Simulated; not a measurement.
**Charge state +1 of Al_i (4-fold void) in AlN (F-43m)**

How does the lattice of AlN (F-43m) respond to Al_i (4-fold void) at charge +1, and which states lie at the filling edge? The model is a cell of 54 host atoms with 1 Al put in.

Method: plane-wave PAW DFT, r2SCAN and PBEsol; relaxation and single points of a defect supercell at fixed charge in a uniform background.

Most raw output is cut from this account.

## Step 1: Starting point

The cell holds 55 atoms: 28 Al and 27 N. Cell: a = 9.269 Å, b = 9.269 Å, c = 9.269 Å, α = 60.0°, β = 60.0°, γ = 60.0°. It derives from AlN (space group F-43m). Nearest the centre at fractional (0.250, 0.917, 0.250): Al55 at 0.00 Å, Al21 at 1.89 Å, Al19 at 1.89 Å, Al3 at 1.89 Å, Al33 at 1.89 Å, N20 at 2.18 Å, N4 at 2.18 Å, N2 at 2.18 Å. The cell carries charge +1.

Structure file:

```xyz
55
Lattice="0.0000 6.5542 6.5542 6.5542 0.0000 6.5542 6.5542 6.5542 0.0000" Properties=species:S:1:pos:R:3 pbc="T T T"
Al    0.0000    0.0000    0.0000
N     1.0924    1.0924    1.0924
Al    2.1847    2.1847    0.0000
N     3.2771    3.2771    1.0924
Al    4.3695    4.3695    0.0000
N     5.4618    5.4618    1.0924
Al    2.1847    0.0000    2.1847
N     3.2771    1.0924    3.2771
Al    4.3695    2.1847    2.1847
N     5.4618    3.2771    3.2771
Al    6.5542    4.3695    2.1847
N     7.6466    5.4618    3.2771
Al    4.3695    0.0000    4.3695
N     5.4618    1.0924    5.4618
Al    6.5542    2.1847    4.3695
N     7.6466    3.2771    5.4618
Al    8.7389    4.3695    4.3695
N     9.8313    5.4618    5.4618
Al    0.0000    2.1847    2.1847
N     1.0924    3.2771    3.2771
Al    2.1847    4.3695    2.1847
N     3.2771    5.4618    3.2771
Al    4.3695    6.5542    2.1847
N     5.4618    7.6466    3.2771
Al    2.1847    2.1847    4.3695
N     3.2771    3.2771    5.4618
Al    4.3695    4.3695    4.3695
N     5.4618    5.4618    5.4618
Al    6.5542    6.5542    4.3695
N     7.6466    7.6466    5.4618
Al    4.3695    2.1847    6.5542
N     5.4618    3.2771    7.6466
Al    6.5542    4.3695    6.5542
N     7.6466    5.4618    7.6466
Al    8.7389    6.5542    6.5542
N     9.8313    7.6466    7.6466
Al    0.0000    4.3695    4.3695
N     1.0924    5.4618    5.4618
Al    2.1847    6.5542    4.3695
N     3.2771    7.6466    5.4618
Al    4.3695    8.7389    4.3695
N     5.4618    9.8313    5.4618
Al    2.1847    4.3695    6.5542
N     3.2771    5.4618    7.6466
Al    4.3695    6.5542    6.5542
N     5.4618    7.6466    7.6466
Al    6.5542    8.7389    6.5542
N     7.6466    9.8313    7.6466
Al    4.3695    4.3695    8.7389
N     5.4618    5.4618    9.8313
Al    6.5542    6.5542    8.7389
N     7.6466    7.6466    9.8313
Al    8.7389    8.7389    8.7389
N     9.8313    9.8313    9.8313
Al    7.6466    3.2771    7.6466
```

The host's dielectric constants go in as inputs: 4.64 for the electrons alone, 8.51 with the ions, computed on the host (DFPT, PBEsol, on the r2SCAN cell), and a cell off the functional's own equilibrium shifts the ionic part.

The cell's shortest repeat is 9.3 Å.

## Step 2: Relaxation, r2SCAN

Random displacements of about 0.05 Å break the site symmetry at the start, so that the relaxation can reach a distorted minimum if there is one. Forces are taken at one point at (¼, ¼, ¼). The cell holds 1 electron fewer than the neutral one, with a uniform background that keeps it neutral on the whole.

Contents of qp1.relax/input.yaml:

```yaml
crystal:
  lattice:
    - [0.0, 2.18472995, 2.18472995]
    - [2.18472995, 0.0, 2.18472995]
    - [2.18472995, 2.18472995, 0.0]
  atoms:
    - { symbol: Al, position: [0.0, 0.0, 0.0] }
    - { symbol: "N", position: [0.25, 0.25, 0.25] }
  supercell: [3, 3, 3]
  defects: [{ interstitial: { symbol: Al, position: [0.25, 0.916667, 0.25] } }]
total_charge: 1
basis:
  ecutwfc: 500
  xc_grid: 2
hamiltonian:
  xc: r2scan
  pseudopotentials: { kind: paw, paw: { folder: soft_1 } }
kpoints:
  mp_grid: { grid: [1, 1, 1], shift: [0.25, 0.25, 0.25] }
scf:
  occupations: { method: fixed }
  max_iter: 100
output:
  forces: true
  charged_corrections: { epsilon: 4.64, static_epsilon: 8.51 }
relax:
  f_tol: 0.02
  max_steps: 80
  random_displacement: { amplitude: 0.05, seed: 7515 }
checkpoint:
  write: "../qp1.relax.run"
  compress: false
  write_wavefunctions: true
  write_every: 100000
```

Command:

```sh
$ dft run input.yaml --threads 4 --pin off --max-ram 7536MiB --backend cpu --events-out ev --progress --plain --runs-dir out
```

The job ended after 2 min (4 threads of Arm Neoverse V2, shared host; peak memory 1.1 GiB).

Step by step:

| step | energy less that of the first step (eV) | largest force component (eV/Å) |
| --- | --- | --- |
| 1 | 0.0000 | 8.2970 |
| 2 | -6.6108 | 3.2900 |
| 3 | -8.1970 | 1.1343 |
| 4 | -8.2716 | 1.1617 |
| 5 | -8.6214 | 0.5145 |
| 6 | -9.1054 | 0.9780 |
| 7 | -8.9279 | 1.7933 |
| 8 | -8.9329 | 1.3026 |
| 9 | -9.3099 | 0.3047 |
| 10 | -9.3821 | 0.4376 |
| 11 | -9.3593 | 0.6863 |
| 12 | -9.4240 | 0.2246 |
| 13 | -9.4330 | 0.3024 |
| 14 | -9.4417 | 0.1196 |
| 15 | -9.4408 | 0.2364 |
| 16 | -9.4451 | 0.0419 |
| 17 | -9.4408 | 0.1694 |
| 18 | -9.4456 | 0.0371 |
| 19 | -9.4460 | 0.0147 |

Relaxation steps 7, 8, 11, 15, 17 were tried and not accepted.

The atoms that moved most (Å, from the sites as typed, ahead of the random displacement, the mean shift of all atoms taken out):

```csv
atom,dx,dy,dz,length
Al19,-0.461,-0.458,0.253,0.697
Al55,-0.221,-0.223,0.527,0.614
Al21,0.240,0.241,-0.380,0.510
N20,-0.347,-0.347,0.114,0.503
N24,-0.291,-0.291,0.254,0.484
N34,0.057,0.254,-0.116,0.285
N4,0.252,0.056,-0.116,0.284
Al33,0.136,0.102,-0.082,0.189
```

The largest force component ends at 0.0147 eV/Å, within the tolerance of 0.02 eV/Å. The energy fell by 9.45 eV, counted from the randomly displaced start.

Neighbours of Al55 at the end:

```
atom  distance (Å)
 N20         1.780
  N2         1.936
 N32         1.938
Al19         2.050
Al21         2.207
 Al3         2.333
Al33         2.334
  N4         2.749
 N34         2.753
```

## Step 3: Levels and charges at this geometry

The relaxed structure is kept and the sampling changed to a 2×2×2 shifted mesh. This run also reports how far each state near the gap is spread.

The sampling is now a 2×2×2 shifted mesh.

Contents of qp1.point/input.yaml:

```yaml
crystal:
  checkpoint: "../qp1.relax.run"
  host: checkpoint
total_charge: 1
basis:
  ecutwfc: 500
  xc_grid: 2
hamiltonian:
  xc: r2scan
  pseudopotentials: { kind: paw, paw: { folder: soft_1 } }
kpoints:
  mp_grid: { grid: [2, 2, 2], shift: [0.5, 0.5, 0.5] }
scf:
  occupations: { method: fermi_dirac, width: 0.01 }
  max_iter: 100
output:
  forces: true
  eigenvalues: true
  charged_corrections:
    epsilon: 4.64
    static_epsilon: 8.51
    defect_position: [0.25, 0.916667, 0.25]
  eigenstates: { localisation: true }
  populations: true
  band_densities: [{ bands: [v1, v1] }, { bands: [c1, c1] }]
  write_density: true
  write_potential: true
  volumetric_format: npy
checkpoint:
  read: "../qp1.relax.run"
  write: "../qp1.point.run"
  compress: false
  write_wavefunctions: false
  write_every: 100000
```

The job ended after 38 s (4 threads; peak memory 2.5 GiB).

Under r2SCAN at a 2×2×2 shifted mesh the largest force component on this structure is 0.17 eV/Å, so it isn't at rest in these settings.

From eigenstates.tsv, first k-point; energies on the run's zero. The participation number counts the atoms that a state is spread over, of 55; bands count from 0.

| spin | band | energy (eV) | occupation | participation | largest share on | share |
| --- | --- | --- | --- | --- | --- | --- |
| both | 103 | 6.644 | 2.00 | 27.6 | N18 | 0.08 |
| both | 104 | 6.744 | 2.00 | 26.0 | N48 | 0.07 |
| both | 105 | 6.804 | 2.00 | 23.4 | N48 | 0.09 |
| both | 106 | 6.903 | 2.00 | 20.3 | N30 | 0.10 |
| both | 107 | 7.058 | 2.00 | 14.6 | N20 | 0.14 |
| both | 108 | 9.762 | 2.00 | 9.1 | Al55 | 0.25 |
| both | 109 | 11.579 | 0.00 | 26.1 | Al21 | 0.12 |
| both | 110 | 11.989 | 0.00 | 44.6 | Al21 | 0.06 |
| both | 111 | 12.115 | 0.00 | 49.9 | Al3 | 0.03 |
| both | 112 | 12.118 | 0.00 | 40.2 | Al19 | 0.08 |
| both | 113 | 12.475 | 0.00 | 41.9 | Al21 | 0.07 |

Under r2SCAN at the first k-point of a 2×2×2 shifted mesh, the highest filled state is spread over 9 of 55 atoms, and the lowest empty one, 1.82 eV above it, is spread over 26 of 55 atoms.

Valence electrons by atom (Löwdin), nearest atoms first, with the excess over far atoms of the same element, which can also hold differences between inequivalent host sites (the log counts sites from 0):

```
atom  distance from the centre (Å)  electrons  excess
Al55                          0.62      2.379   0.507
Al33                          1.92      1.924   0.052
 Al3                          1.93      1.924   0.052
Al21                          2.02      2.030   0.158
 N32                          2.11      5.981  -0.058
  N2                          2.11      5.981  -0.059
 N16                          2.30      6.026  -0.013
 N20                          2.36      6.021  -0.018
```

Smooth density of the highest filled band in the ac plane at fractional y = 0.917, through the centre, with atoms of Al within 0.45 Å of it.

Values in Å⁻³, 13 rows by 16 columns, each cell a mean:
```
0.00 0.00 0.00 0.00 0.00 0.00 0.00 0.00 0.00 0.00 0.00 0.00 0.00 0.00 0.00 0.00
0.00 0.00 0.00 0.00 0.00 0.00 0.00 0.00 0.00 0.00 0.00 0.00 0.00 0.00 0.00 0.00
0.00 0.00 0.00 0.00 0.00 0.00 0.00 0.00 0.00 0.00 0.00 0.00 0.00 0.00 0.00 0.00
0.00 0.00 0.00 0.00 0.00 0.00 0.00 0.00 0.00 0.00 0.00 0.00 0.00 0.00 0.00 0.00
0.00 0.00 0.00 0.00 0.00 0.00 0.00 0.00 0.00 0.00 0.00 0.00 0.00 0.00 0.00 0.00
0.00 0.00 0.00 0.01 0.01 0.00 0.00 0.00 0.00 0.00 0.00 0.00 0.00 0.00 0.00 0.00
0.00 0.00 0.00 0.00 0.01 0.01 0.00 0.00 0.00 0.00 0.00 0.00 0.00 0.00 0.00 0.00
0.00 0.01 0.03 0.04 0.03 0.00 0.00 0.00 0.00 0.00 0.00 0.00 0.00 0.00 0.00 0.00
0.00 0.02 0.10 0.19 0.21 0.11 0.02 0.00 0.00 0.00 0.00 0.00 0.00 0.00 0.00 0.00
0.00 0.01 0.06 0.16 0.19 0.17 0.07 0.01 0.00 0.00 0.00 0.00 0.00 0.00 0.00 0.00
0.00 0.00 0.00 0.02 0.02 0.03 0.03 0.01 0.00 0.00 0.00 0.00 0.00 0.00 0.00 0.00
0.00 0.00 0.00 0.00 0.00 0.00 0.00 0.00 0.00 0.00 0.00 0.00 0.00 0.00 0.00 0.00
0.00 0.00 0.00 0.00 0.00 0.00 0.00 0.00 0.00 0.00 0.00 0.00 0.00 0.00 0.00 0.00
```
Columns run along a (9.3 Å), rows up along c (9.3 Å). Atoms in or near the plane, at fractional coordinates: Al at (0.30, 0.40), Al at (0.29, 0.18).

Smooth density of the lowest empty band in the ac plane at fractional y = 0.917, through the centre, with atoms of Al within 0.45 Å of it.

Ten steps, logarithmic in the rise over the least value, from '0' (0.000 Å⁻³) to '9' (0.093 Å⁻³), each cell a mean:
```
32245666642223322212445554
42234667764333333211345554
43113567776444433210134555
42101356666433333210013444
32000124555422333210001234
21123322344311222210111122
11456665222221222101233232
22567887632333333212444443
32578999863333444322455544
32368999985334444432355554
42146899986323444432245555
42114789986312344432123454
32001467775201233332002344
21000233332101122221001222
00111222212222211101112221
21223344444433332101223333
32234445554444433211233444
32123444554444444321233444
32112332234334444321123444
32101221112223344331012344
32100133210011234321001233
21110123432000123221111122
01233322333100111112233321
11245554322211222102344443
```
Columns run along a (9.3 Å), rows up along c (9.3 Å). Atoms in or near the plane, at fractional coordinates: Al at (0.30, 0.40), Al at (0.29, 0.18).

Valence density in the ac plane at fractional y = 0.917, through the centre, with atoms of Al within 0.45 Å of it. It is the smooth field of the valence electrons, not physical close to the nuclei.

Ten even steps from '_' (0.05 e/Å³) to '@' (0.48 e/Å³), each cell a mean:
```
::----::..____..--**##++--..____..::----::..______..
..::::::..______..------::..______..::::::..________
....::::..______....::::....________..::::....______
....::::::....................____......::::........
::::::::::::::::::::::..........::::::::::::::::::::
----::::::::::--====--::......::--==--::::::::::----
====--::....::--==++==--......::--++++==::......::--
--==--::......::--==++--::......::==++==--........::
::----::..__....::------::..____..::------..______..
..::::::..........::::::..________..::::::....______
....::::::........::::::....________....::....______
....::::::::::..::::::::::....______....::::........
::::::::::::::....::--::::::....::::::..::::::::::::
--::::::::::::......::::::::::::------::::::::::----
----------======::::::::::....::--====--::......::--
----====++**####**==--::....__..::======--........::
::----==**##@@@@@@**--::..______..::------..______..
....::--++******##**==::__________..::::::..________
__....::--==--::::----::____________..::::..________
......::::--::..__..::::..________......::::........
::::::::::------::::::::::......::::::..::::::::::::
----::::::::--++****==--::::..::------::::::::::::--
====--::..::::++%%@@##==::::::::--====--::......::--
--==--::......--**@@@@++--......::--====::........::
```
Columns run along a (9.3 Å), rows up along c (9.3 Å). Atoms in or near the plane, at fractional coordinates: Al at (0.30, 0.40), Al at (0.29, 0.18).

## Step 4: Single point on the relaxed structure, PBEsol

PBEsol on the same structure is run to see how far the result rests on the functional, though not on the errors that semilocal functionals share.

Contents of qp1.pbesol/input.yaml:

```yaml
crystal:
  checkpoint: "../qp1.relax.run"
  host: checkpoint
total_charge: 1
basis:
  ecutwfc: 420
  xc_grid: 2
hamiltonian:
  xc: pbesol
  pseudopotentials: { kind: paw, paw: { folder: soft_1 }, xc_functional: pbe }
kpoints:
  mp_grid: { grid: [2, 2, 2], shift: [0.5, 0.5, 0.5] }
scf:
  occupations: { method: fermi_dirac, width: 0.01 }
  max_iter: 100
output:
  forces: true
  eigenvalues: true
  charged_corrections:
    epsilon: 4.64
    static_epsilon: 8.51
    defect_position: [0.25, 0.916667, 0.25]
checkpoint:
  write: "../qp1.pbesol.run"
  compress: false
  write_wavefunctions: false
  write_every: 100000
```

Elapsed: 16 s, on 4 threads; peak memory 1.8 GiB; 63 s of CPU time.

Under PBEsol at a 2×2×2 shifted mesh the largest force component on this structure is 0.33 eV/Å, so it isn't at rest in these settings. Filled and empty levels lie 0.80 eV apart.

From the caveats of place-levels on the r2SCAN run of this state at a 2×2×2 shifted mesh, each cut to its opening words:

- charge +1: it parts from the run at its places by a charge that spreads by about 2.2 Å along one vector (1.3 Å or more is wide), by its potential at epsilon 4.64, taken [...]
- charge +1: its alignment with the host at atomic sites is doubtful: the mean over the far sites moves by -0.0856 eV from their farther parts to their nearer, more than [...]
- charge +1: the far atoms show a dipole or second moment of the defect's charge, for which the correction takes or leaves out 0.424 eV: further moments aren't read, and [...]
- charge +1: its sublattices stand up to 0.0121 Å off the host's, which by the two runs' forces adds about -0.02 eV to its energy against the host's, and moves the band [...]

## Step 5: Summary of results

- charge: +1
- total moment: none, the run has no spin polarisation
- energy gained in the first finished relaxation of this state as set up: 9.45 eV, from the start as set up
- largest displacement from the places given at the start (r2SCAN): 0.70 Å
- neighbours of Al55 (r2SCAN): N 1.78, N 1.94, N 1.94, Al 2.05, Al 2.21, Al 2.33, Al 2.33 Å
- highest filled state at the first k-point: spread over 9 of 55 atoms
- lowest empty state at the first k-point: 1.82 eV above it, spread over 26 of 55 atoms

At charge +1 the cell relaxes by 9.45 eV from its start (a figure that depends in part on that start) in its first finished relaxation; after the last one (r2SCAN) atoms stand up to 0.70 Å from the places given at the start; at the first k-point the highest filled state is spread over 9 of 55 atoms and the lowest empty one lies 1.82 eV above it. place-levels (r2SCAN) holds charge +1 at 0 μB, and puts (+2/+1) at 4.35 eV (no change of the lowest state) and (+1/0) at 2.42 eV (no change of the lowest state) above the valence top, with a gap of 3.92 eV. The energy fell by 9.446 eV from the randomly displaced start; against the sites as typed, Al19 ends farthest off, by 0.70 Å, once the mean shift is taken out. Al55 ends 0.62 Å from where it was put, so the defect's name tells the start alone. Under r2SCAN at a 2×2×2 shifted mesh the largest force component on this structure is 0.17 eV/Å, so it isn't at rest in these settings. Against a neutral run at the same places, place-levels reads the difference in charge as wide (2.15 Å where it is widest against the cell, wide from 1.31 Å); the carrier so read can be that of either run. What this leaves open: r2SCAN makes the gap too small and tends to spread out bound carriers; force components of up to 0.17 eV/Å remain in a run at the final settings.

[Logs are printed without paths, hosts, clocks, repeated set-up lines and the standing remarks that a program may print on its own settings, such as how far it seeks lower states.]

[Hosts, paths, dates, database ids (printed as entryN), source tags and the programs' standing remarks are cut or masked in the printed files.]

[A defect's name tells the site on which it was built; relaxed atoms can leave that site.]

[For some hosts the program warned that the k-mesh of the response run may be too coarse for force constants and the static dielectric constant; such warnings are not shown here.]
